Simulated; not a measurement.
# H_i (antibonding, by P) in BP (F-43m), charge −1

Aim: the structure, spin and electronic states of H_i (antibonding, by P) in BP (F-43m) with charge −1. The model is a cell of 54 host atoms with 1 H put in.

Main program and level: unnamed code; plane-wave PAW DFT, r2SCAN and HSE06; relaxation and single points of a defect supercell at fixed charge in a uniform background.

## 1. The starting structure

The cell holds 55 atoms: 27 B, 27 P and 1 H. Its edges and angles: a = 9.623 Å, b = 9.623 Å, c = 9.623 Å, α = 60.0°, β = 60.0°, γ = 60.0°. It derives from BP (space group F-43m). Nearest the centre at fractional (0.189, 0.523, 0.523): H55 at 0.00 Å, P10 at 1.43 Å, B17 at 2.01 Å, B29 at 2.01 Å, B33 at 2.01 Å, P46 at 2.20 Å, P8 at 2.20 Å, P4 at 2.20 Å. The cell carries charge −1.

Structure file:

```xyz
55
Lattice="0.0000 6.8046 6.8046 6.8046 0.0000 6.8046 6.8046 6.8046 0.0000" Properties=species:S:1:pos:R:3 pbc="T T T"
B     0.0000    0.0000    0.0000
P     3.4023    3.4023    3.4023
B     2.2682    2.2682    0.0000
P     5.6705    5.6705    3.4023
B     4.5364    4.5364    0.0000
P     7.9386    7.9386    3.4023
B     2.2682    0.0000    2.2682
P     5.6705    3.4023    5.6705
B     4.5364    2.2682    2.2682
P     7.9386    5.6705    5.6705
B     6.8046    4.5364    2.2682
P    10.2068    7.9386    5.6705
B     4.5364    0.0000    4.5364
P     7.9386    3.4023    7.9386
B     6.8046    2.2682    4.5364
P    10.2068    5.6705    7.9386
B     9.0727    4.5364    4.5364
P    12.4750    7.9386    7.9386
B     0.0000    2.2682    2.2682
P     3.4023    5.6705    5.6705
B     2.2682    4.5364    2.2682
P     5.6705    7.9386    5.6705
B     4.5364    6.8046    2.2682
P     7.9386   10.2068    5.6705
B     2.2682    2.2682    4.5364
P     5.6705    5.6705    7.9386
B     4.5364    4.5364    4.5364
P     7.9386    7.9386    7.9386
B     6.8046    6.8046    4.5364
P    10.2068   10.2068    7.9386
B     4.5364    2.2682    6.8046
P     7.9386    5.6705   10.2068
B     6.8046    4.5364    6.8046
P    10.2068    7.9386   10.2068
B     9.0727    6.8046    6.8046
P    12.4750   10.2068   10.2068
B     0.0000    4.5364    4.5364
P     3.4023    7.9386    7.9386
B     2.2682    6.8046    4.5364
P     5.6705   10.2068    7.9386
B     4.5364    9.0727    4.5364
P     7.9386   12.4750    7.9386
B     2.2682    4.5364    6.8046
P     5.6705    7.9386   10.2068
B     4.5364    6.8046    6.8046
P     7.9386   10.2068   10.2068
B     6.8046    9.0727    6.8046
P    10.2068   12.4750   10.2068
B     4.5364    4.5364    9.0727
P     7.9386    7.9386   12.4750
B     6.8046    6.8046    9.0727
P    10.2068   10.2068   12.4750
B     9.0727    9.0727    9.0727
P    12.4750   12.4750   12.4750
H     7.1123    4.8441    4.8441
```

Known beforehand: the electronic dielectric constant, 9.31, and the static one, 9.42, computed on the host (DFPT, PBEsol, on the r2SCAN cell), and a cell off the functional's own equilibrium shifts the ionic part.

The cell's shortest repeat is 9.6 Å.

## 2. Geometry, r2SCAN

Random displacements of about 0.05 Å break the site symmetry at the start, so that the relaxation can reach a distorted minimum if there is one. Forces are taken on a 2×2×2 shifted mesh. The cell holds 1 electron more than the neutral one, with a uniform background that keeps it neutral on the whole.

Input file qm1.relax/input.yaml:

```yaml
crystal:
  lattice:
    - [0.0, 2.26818541, 2.26818541]
    - [2.26818541, 0.0, 2.26818541]
    - [2.26818541, 2.26818541, 0.0]
  atoms:
    - { symbol: B, position: [0.0, 0.0, 0.0] }
    - { symbol: P, position: [0.75, 0.75, 0.75] }
  supercell: [3, 3, 3]
  defects:
    - { interstitial: { symbol: H, position: [0.189277, 0.522611, 0.522611] } }
total_charge: -1
basis:
  ecutwfc: 500
  xc_grid: 2
hamiltonian:
  xc: r2scan
  pseudopotentials: { kind: paw, paw: { folder: soft_1 } }
kpoints:
  mp_grid: { grid: [2, 2, 2], shift: [0.5, 0.5, 0.5] }
scf:
  occupations: { method: fixed }
  max_iter: 60
output:
  forces: true
  charged_corrections:
    epsilon: 9.31
    static_epsilon: 9.42
    defect_position: [0.189277, 0.522611, 0.522611]
relax:
  f_tol: 0.02
  max_steps: 60
  random_displacement: { amplitude: 0.05, seed: 8336 }
checkpoint:
  write: "../qm1.relax.run"
  compress: false
  write_wavefunctions: true
  write_every: 100000
```

The run is started by

```console
$ dft run input.yaml --threads 8 --pin off --max-ram 18841MiB --backend cpu --events-out ev --progress --plain --runs-dir out
```

Numbers of over 12 decimals in the logs are rounded to 6 here.

The program printed:

```text
[... repeated set-up lines and file paths are left out, and long positions are rounded to six places ...]
Engine: dft, aarch64-unknown-linux-gnu
Pseudopotentials: kind: paw
Pseudopotential: B, paw, valence charge 3, recommended cutoff 500 eV (meta_gga), soft_1/B.paw
Pseudopotential: P, paw, valence charge 5, recommended cutoff 500 eV (meta_gga), soft_1/P.paw
Pseudopotential: H, paw, valence charge 1, recommended cutoff 500 eV (meta_gga), soft_1/H.paw
Functional definition: r2SCAN
  parameter k0 = 0.174
  parameter k1 = 0.065
  parameter a1 = 4.9479
  exchange = r2scan_x(k0 = k0, k1 = k1, a1 = a1)
  correlation = r2scan_c
Crystal: 55 atoms, lattice volume = 630.129 Å³
Basis set: ecut = 500 eV, 16049 PW (Γ), exchange–correlation on 144×144×144 points (8 copies of the dense FFT grid, shifted against one another)
Bands: 164, of which v1, the nominal top of the filled ones, is band 109 counted from 1 (108 counted from 0)
Symmetry: 1 space group operations
k-points: 4 of 8 (time reversal used)
Non-local potential: B, projectors of the file, l = 0: 2, l = 1: 2, l = 2: 1
Non-local potential: P, projectors of the file, l = 0: 2, l = 1: 2, l = 2: 1
Non-local potential: H, projectors of the file, l = 0: 2, l = 1: 1
PAW form: soft (Blöchl's): semilocal exchange-correlation on the pseudo side does not see the compensation charge
PAW frozen core: B, regenerated for the run's functional (the file was generated under x = pbe(κ = 0.804, μ = 0.219515), c = pbe(β = 0.066725))
PAW frozen core: P, regenerated for the run's functional (the file was generated under x = pbe(κ = 0.804, μ = 0.219515), c = pbe(β = 0.066725))
PAW one-centre angular grid: B, 302 points (default); XC on 223 of its mesh's 2233 points in the sphere
PAW one-centre angular grid: P, 302 points (default); XC on 160 Gauss nodes
PAW one-centre angular grid: H, 302 points (default); XC on 160 Gauss nodes
Initial density: superposition of atomic densities (chi_scale 0.1, normalization cell, long waves kept (reshape's long-wave potential 0.01 eV rms))
Initial wavefunctions: pseudopotential atomic-orbital guess
Functional: x = r2scan, c = r2scan; τ floored in thin density (d = 2e-4 eV/Å³)
SCF iter   1: F=—  HF=-24762.273649 eV  |F-HF|=—  |Δ(HF+E_count)|=         —  Δρ=8.73e-2  dr2=5.24e1  dr2_τ=5.92e0  ethr=3.10e-3  ⟨swp⟩=5.8  Hψ=2346  notcnv=0  defer=201
preconditioner: auto → Resta (q_TF=auto, 2.286 Å⁻¹)  ε∞=4.5  [insulator: Δε(μ)=1.401 eV  Ē_g=11.736 eV  n_scr=136 (ndim 8)  ℏωp=21.8 eV  f_vac=0.000  ε∞_Penn≈4.5]
SCF iter   2: F=—  HF=-24752.654795 eV  |F-HF|=—  |Δ(HF+E_count)|=    9.62e0  Δρ=4.30e-2  dr2=1.11e1  dr2_τ=2.50e-1  ethr=3.10e-3  ⟨swp⟩=3.0  Hψ=1171  notcnv=0  defer=205
SCF iter   3: F=—  HF=-24751.585837 eV  |F-HF|=—  |Δ(HF+E_count)|=    1.07e0  Δρ=8.68e-3  dr2=5.06e-1  dr2_τ=1.62e-2  ethr=3.10e-3  ⟨swp⟩=3.0  Hψ=932  notcnv=0  defer=193
SCF iter   4: F=—  HF=-24751.607984 eV  |F-HF|=—  |Δ(HF+E_count)|=   2.21e-2  Δρ=1.48e-3  dr2=1.21e-2  dr2_τ=7.29e-4  ethr=2.32e-4  ⟨swp⟩=3.0  Hψ=915  notcnv=0  defer=210
SCF iter   5: F=—  HF=-24751.611627 eV  |F-HF|=—  |Δ(HF+E_count)|=   3.64e-3  Δρ=4.47e-4  dr2=2.88e-3  dr2_τ=9.11e-5  ethr=5.53e-6  ⟨swp⟩=4.0  Hψ=1380  notcnv=0  defer=212
SCF iter   6: F=—  HF=-24751.611203 eV  |F-HF|=—  |Δ(HF+E_count)|=   4.24e-4  Δρ=9.11e-5  dr2=5.05e-5  dr2_τ=3.33e-6  ethr=1.32e-6  ⟨swp⟩=3.0  Hψ=707  notcnv=0  defer=212
SCF iter   7: F=-24751.611217 eV  HF=-24751.611218 eV  |F-HF|=8.87e-7  |Δ(HF+E_count)|=   1.48e-5  Δρ=1.89e-5  dr2=2.30e-6  dr2_τ=1.42e-7  ethr=4.59e-9  ⟨swp⟩=6.0  Hψ=2199  notcnv=0
SCF 1 converged in 7 iterations: F = -24751.611217 eV  dr2 = 2.30e-6
  greatest PAW one-centre occupation: 0.766 electrons in one spin orbital (limit 2), on the P atom at site 7 (counted from 0), in its partial waves of l = 0
relax step   1: F+E_penalty+E_count = -24751.61121720 eV  Δ(F+E_penalty+E_count) = +0.000e0 eV  max|allowed force component| = 1.962e0 eV/Å  Δτ_max = 0.0000 Å  (7 SCF iters, dr2 threshold 1.00e-5 eV, accepted)
[... the SCF cycles and remarks between the steps are left out from here to the last step ...]
relax step   2: F+E_penalty+E_count = -24753.29400642 eV  Δ(F+E_penalty+E_count) = -1.683e0 eV  max|allowed force component| = 1.282e0 eV/Å  Δτ_max = 0.1959 Å  (5 SCF iters, dr2 threshold 1.00e-4 eV, accepted)
relax step   3: F+E_penalty+E_count = -24753.81502558 eV  Δ(F+E_penalty+E_count) = -5.210e-1 eV  max|allowed force component| = 2.291e-1 eV/Å  Δτ_max = 0.2000 Å  (5 SCF iters, dr2 threshold 1.00e-4 eV, accepted)
relax step   4: F+E_penalty+E_count = -24753.85386334 eV  Δ(F+E_penalty+E_count) = -3.884e-2 eV  max|allowed force component| = 5.846e-2 eV/Å  Δτ_max = 0.1336 Å  (5 SCF iters, dr2 threshold 3.28e-6 eV, accepted)
relax step   5: F+E_penalty+E_count = -24753.85445016 eV  Δ(F+E_penalty+E_count) = -5.868e-4 eV  max|allowed force component| = 3.519e-2 eV/Å  Δτ_max = 0.0113 Å  (5 SCF iters, accepted)
SCF iter   1: F=—  HF=-24753.855134 eV  |F-HF|=—  |Δ(HF+E_count)|=         —  Δρ=3.32e-4  dr2=5.95e-4  dr2_τ=2.87e-4  ethr=3.32e-6  ⟨swp⟩=5.0  Hψ=1315  notcnv=0  defer=212
SCF iter   2: F=—  HF=-24753.855223 eV  |F-HF|=—  |Δ(HF+E_count)|=   8.89e-5  Δρ=1.89e-4  dr2=1.53e-4  dr2_τ=1.31e-6  ethr=2.73e-7  ⟨swp⟩=2.0  Hψ=850  notcnv=0  defer=212
SCF iter   3: F=—  HF=-24753.855214 eV  |F-HF|=—  |Δ(HF+E_count)|=   9.05e-6  Δρ=2.31e-5  dr2=2.54e-6  dr2_τ=1.72e-7  ethr=7.02e-8  ⟨swp⟩=2.0  Hψ=766  notcnv=0  defer=212
SCF iter   4: F=—  HF=-24753.855013 eV  |F-HF|=—  |Δ(HF+E_count)|=   2.01e-4  Δρ=5.61e-6  dr2=1.31e-7  dr2_τ=5.89e-9  ethr=1.17e-9  ⟨swp⟩=2.0  Hψ=894  notcnv=0  defer=211
SCF iter   5: F=-24753.855013 eV  HF=-24753.855013 eV  |F-HF|=2.22e-9  |Δ(HF+E_count)|=   9.32e-8  Δρ=1.13e-6  dr2=7.17e-9  dr2_τ=5.65e-10  ethr=4.59e-11  ⟨swp⟩=5.0  Hψ=1881  notcnv=0
SCF 6 converged in 5 iterations: F = -24753.855013 eV  dr2 = 7.17e-9
relax step   6: F+E_penalty+E_count = -24753.85501274 eV  Δ(F+E_penalty+E_count) = -5.626e-4 eV  max|allowed force component| = 1.270e-2 eV/Å  Δτ_max = 0.0099 Å  (5 SCF iters, accepted)
NSCF: frozen V_eff on 4 k-points
the band table was solved once a step of the walk had ended and its energy, with any forces and stress, was formed, with the checks that follow a solve (3878 applications of the Hamiltonian). They found nothing against the state; [...]
iter 1 solved again at ethr=3.31e-12 eV; its pass at ethr=3.10e-3 eV (dr2=7.21e-9 eV) is discarded
SCF iter   1: F=—  HF=-24753.855013 eV  |F-HF|=—  |Δ(HF+E_count)|=         —  Δρ=1.13e-6  dr2=7.19e-9  dr2_τ=5.67e-10  ethr=3.31e-12  ⟨swp⟩=1.0  Hψ=1828  notcnv=0
SCF iter   2: F=-24753.855013 eV  HF=-24753.855013 eV  |F-HF|=1.68e-9  |Δ(HF+E_count)|=   2.42e-9  Δρ=6.65e-7  dr2=1.98e-9  dr2_τ=4.78e-11  ethr=3.30e-12  ⟨swp⟩=3.0  Hψ=1294  notcnv=0
SCF 7 converged in 2 iterations: F = -24753.855013 eV  dr2 = 1.98e-9
NSCF: frozen V_eff on 4 k-points
the band table was solved once a step of the walk had ended and its energy, with any forces and stress, was formed, with the checks that follow a solve (2437 applications of the Hamiltonian). They found nothing against the state; [...]
SCF converged after 2 iterations
Free energy (F): -24753.855013 eV
Harris-Foulkes:  -24753.855013 eV  (|F-HF|=1.68e-9)
Internal energy: -24753.855013 eV  (E = F + TS)
E sigma→0 (E₀):  -24753.855013 eV
Fermi energy:    9.691553 eV
--- Per-component energies (eV) ---
  E_band       = 528.526398
  E_kinetic    = 3296.644071
  E_local      = -1635.197208  (includes V_loc(G=0)·N_el)
  E_nonlocal   = 1052.092862
  E_hartree    = 466.195571
  E_xc         = -2763.121617
  E_vxc        = -2975.122471  (∫ρ·V_xc dr)
  E_paw        = -17433.125107  (= ΣΔE_a)
  E_vpaw       = -277.577563  (= ΣTr[D̂ρ^β])
  E_aug_tail   = -0.000070  (compensation charges beyond the density's cutoff)
  E_vtau       = 135.295638  (kinetic-family band-sum trace: ∫τ·v_τ [+ j·A + Jᵃ·Aᵃ] dr)
  E_ewald      = -7734.392834
  E_core_change = -2.950681  (= ΣΔE_core)
  E_smearing   = -0.000000  (= −TS)
  E_closure    = 0.000000  (closes the sum)
  E_deformation_potential = -16.295632  (in the stress; not in F)
  Σ components = -24753.855013   (vs F -24753.855013, Δ=0.00e0)
--- Forces (eV/Å), atoms counted from 1 ---
  atom   1  B      0.00394536     0.00355298     0.00518006
  atom   2  P     -0.00452505    -0.00408141    -0.00659689
  [... 1 atom left out ...]
  atom   4  P     -0.00050219     0.00190332    -0.00049564
  [... 3 atoms left out ...]
  atom   8  P      0.00085397     0.00056700     0.00108865
  [... 1 atom left out ...]
  atom  10  P     -0.00196214    -0.00253340    -0.00205566
  atom  11  B      0.00984815     0.00898557     0.00531907
  [... 3 atoms left out ...]
  atom  15  B      0.01214766     0.00290896     0.01256841
  [... 1 atom left out ...]
  atom  17  B      0.00689068    -0.00049191     0.00561139
  [... 11 atoms left out ...]
  atom  29  B      0.00230978     0.00503618     0.00367026
  [... 3 atoms left out ...]
  atom  33  B      0.00469732    -0.00006132     0.00724038
  [... 12 atoms left out ...]
  atom  46  P      0.00091805     0.00050029     0.00078535
  [... 8 atoms left out ...]
  atom  55  H     -0.01063639    -0.00737088    -0.01117585
  max |Σ_I F_I| component: 7.26e-3 eV/Å
--- Charged-cell corrections in eV (Makov–Payne, q = -1.000 e, ε = 9.420) ---
  F (periodic)     = -24753.855013  (uncorrected; the corrections below are reported, never added to it)
  E_corr1          = +0.257494  (monopole, q²α_M/2εL)
  F Makov-Payne    = -24753.597519  (F + E_corr1; no measured alignment; for a localised charge, not one spread in a band: unchecked)
  no potential alignment in this run, which stands beside a crystal: run the host's input off dft write-host-input, and read the two finished runs by dft place-levels (neither reads a slab, a wire or a sheet, whose cell leaves a vacuum)
--- Band table (eV) ---
  k-point 0: bands = ["-6.9668", "-5.9399", "-5.3388", "-5.2465", [... 156 left out ...] "15.6958", "15.6961", "16.4047", "16.7874"]
  k-point 1: bands = ["-6.6193", "-6.2749", "-5.9249", "-5.6174", [... 156 left out ...] "15.7007", "15.7735", "15.8418", "15.8524"]
  [... further k-points left out ...]
--- Relaxed structure (6 steps of the walk, 6 accepted, 0 SCFs on fresh bases) ---
  F+E_penalty+E_count = -24753.85501274 eV   max|allowed force component| = 1.270e-2 eV/Å
  atoms:
    - { symbol: B, position: [0.000833, 0.000967, 0.000507] }
    - { symbol: P, position: [0.251230, 0.250576, 0.250098] }
    [... 1 atom left out ...]
    - { symbol: P, position: [0.248767, 0.256329, 0.581949] }
    [... 3 atoms left out ...]
    - { symbol: P, position: [0.248774, 0.582407, 0.255857] }
    [... 1 atom left out ...]
    - { symbol: P, position: [0.248633, 0.582265, 0.581814] }
    - { symbol: B, position: [-0.001191, 0.332450, 0.669002] }
    [... 3 atoms left out ...]
    - { symbol: B, position: [-0.001190, 0.669439, 0.331995] }
    [... 1 atom left out ...]
    - { symbol: B, position: [-0.001282, 0.669350, 0.668933] }
    [... 11 atoms left out ...]
    - { symbol: B, position: [0.335729, 0.332355, 0.668918] }
    [... 3 atoms left out ...]
    - { symbol: B, position: [0.335748, 0.669355, 0.331900] }
    [... 12 atoms left out ...]
    - { symbol: P, position: [0.922670, 0.582410, 0.581957] }
    [... 8 atoms left out ...]
    - { symbol: H, position: [0.167087, 0.500839, 0.500243] }
```

Run time: 86 s. Hardware: 8 threads of Arm Neoverse V1, shared host; peak memory 3.1 GiB.

Relaxation path:

```csv
step,energy less that of the first step (eV),largest force component (eV/Å)
1,0.0000,1.9617
2,-1.6828,1.2818
3,-2.2038,0.2291
4,-2.2426,0.0585
5,-2.2432,0.0352
6,-2.2438,0.0127
```

The atoms that moved most (Å, from the sites as typed, ahead of the random displacement, the mean shift of all atoms taken out):

```csv
atom,dx,dy,dz,length
H55,-0.303,-0.304,-0.303,0.526
P4,0.031,-0.019,0.031,0.047
P8,0.030,0.031,-0.019,0.047
P46,-0.019,0.031,0.030,0.047
P10,-0.021,-0.021,-0.021,0.036
B29,0.006,0.031,0.006,0.032
B17,0.031,0.006,0.005,0.032
B33,0.005,0.006,0.031,0.032
```

The largest force component ends at 0.0127 eV/Å, within the tolerance of 0.02 eV/Å. The energy fell by 2.24 eV, counted from the randomly displaced start.

Neighbours of H55 at the end:

```csv
atom,distance (Å)
P8,1.920
P46,1.920
P4,1.921
P10,1.921
B15,2.290
B27,2.291
B11,2.291
B33,2.294
B17,2.294
B29,2.295
```

(Continued in part 2 of 2.)

[Logs are printed without paths, hosts, clocks, repeated set-up lines and the standing remarks that a program may print on its own settings, such as how far it seeks lower states.]

[Hosts, paths, dates, database ids (printed as entryN), source tags and the programs' standing remarks are cut or masked in the printed files.]

[A defect's name tells the site on which it was built; relaxed atoms can leave that site.]

[For some hosts the program warned that the k-mesh of the response run may be too coarse for force constants and the static dielectric constant; such warnings are not shown here.]
